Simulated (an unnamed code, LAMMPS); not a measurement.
# Settings and their price: amorphous Hg73Zn151Te129Se95 (448 atoms)

Density of this cell: 6.46 g/cm³. The cell holds 448 atoms: 73 Hg, 151 Zn, 129 Te and 95 Se. Cell: a = 23.178 Å, b = 23.178 Å, c = 23.178 Å, α = 90.0°, β = 90.0°, γ = 90.0°. 448 atoms (73 Hg, 151 Zn, 129 Te, 95 Se) placed at random at 6.46 g/cm³, melted at 2500 K for 10 ps at fixed volume with the Stillinger-Weber II-VI potential (Zhou et al., Phys. Rev. B 88, 085309 (2013)). Quenched from 2500 K to 700 K at 50 K/ps and fixed volume, annealed at 1000 K for 20 ps, held 5 ps.

Geometry: as in the input.

Reference run: Kohn-Sham DFT, PBE, PAW (set soft_2, large core), plane waves (unnamed code), cutoff 420 eV, Γ point, fermi-dirac smearing of 0.05 eV.

* r.m.s. force component: 0.5189 eV/Å
* pressure: 1.16 GPa
* spacing of highest filled and lowest empty level: 0.0211 eV
* SCF cycles: 19
* time: 23 s on 1 × NVIDIA GB200 with 32 threads of Arm Neoverse V2, shared host

In doubt: too few empty bands were carried (in some of the runs), so the values of those runs are not to be relied on.

**Question.** The same geometry is run again with each of these changes. How far do the results move, and how long does each run take?
- dispersion D3(BJ)
- support functions low
- k-mesh 2×2×2
- functional r2SCAN (small core, 500 eV)
- cutoff 300 eV
- cutoff 200 eV
- spin polarised
- functional revPBE
- small-core PAW
- scf.n_extra_bands = 8

Differences are against the plane-wave reference (Kohn-Sham DFT, PBE, PAW (set soft_2, large core), plane waves), whose r.m.s. force component is 0.519 eV/Å. Energies are set beside the reference only for runs with its functional, potentials and electron count. The program adds a Pulay correction for the finite basis to its stress, so pressure follows the cutoff otherwise than in a code without one. Times are for 1 × NVIDIA GB200 with 32 threads of Arm Neoverse V2, shared host. The reference's time includes grids, which some other runs skip.

| run | Δ force, r.m.s. (meV/Å) | share of r.m.s. force (%) | Δ energy (meV/atom) | Δ pressure (GPa) | cycles | time | host memory (GiB) |
| --- | --- | --- | --- | --- | --- | --- | --- |
| reference | - | - | - | - | 19 | 23 s | 6.0 |
| dispersion D3(BJ) | 8.45 | 1.63 | - | -2.11 | 19 | 22 s | 6.0 |
| support functions low | 0.939 | 0.181 | -2.08 | 0.0092 | 19 | 19 s | 4.7 |
| k-mesh 2×2×2 | 10.2 | 1.97 | -0.0143 | -3.0e-4 | 18 | 7 min | 11 |
| functional r2SCAN (small core, 500 eV) | 81.8 | 15.8 | - | -1.46 | 17 | 54 s | 11 |
| cutoff 300 eV | 12.0 | 2.32 | 68.4 | 0.165 | 18 | 14 s | 4.3 |
| cutoff 200 eV | 98.9 | 19.1 | 3486 | 0.381 | 18 | 9.3 s | 3.0 |
| spin polarised § | 0.006 | 0.0011 | 0 | 0 | 33 | 46 s | 6.0 |
| functional revPBE | 19.2 | 3.70 | - | 1.33 | 19 | 21 s | 6.0 |
| small-core PAW | 2.16 | 0.416 | - | 0.0027 | 15 | 31 s | 9.0 |
| scf.n_extra_bands = 8 | 2.22 | 0.429 | 0.0986 | -0.0021 | 18 | 18 s | 6.0 |

§ No starting moments were typed, so this run doesn't test for magnetism.

Among the changes of functional, dispersion, potentials or spin set against this reference that can be judged, functional revPBE moves the forces most, by 19 meV/Å r.m.s. (3.7 %). Left aside here: functional r2SCAN (small core, 500 eV) (82 meV/Å) and spin polarised (0.006 meV/Å). Among numerical settings the force difference runs from 0.94 meV/Å (support functions low) to 99 meV/Å (cutoff 200 eV). The tighter setting k-mesh 2×2×2 moves forces by 2.0 %, so the reference isn't converged in that respect. Differences between support functions and plane waves include what basis error the plane-wave run still has. 

[Hosts, paths, dates, database ids (printed as entryN), source tags and the programs' standing remarks are cut or masked in the printed files.]
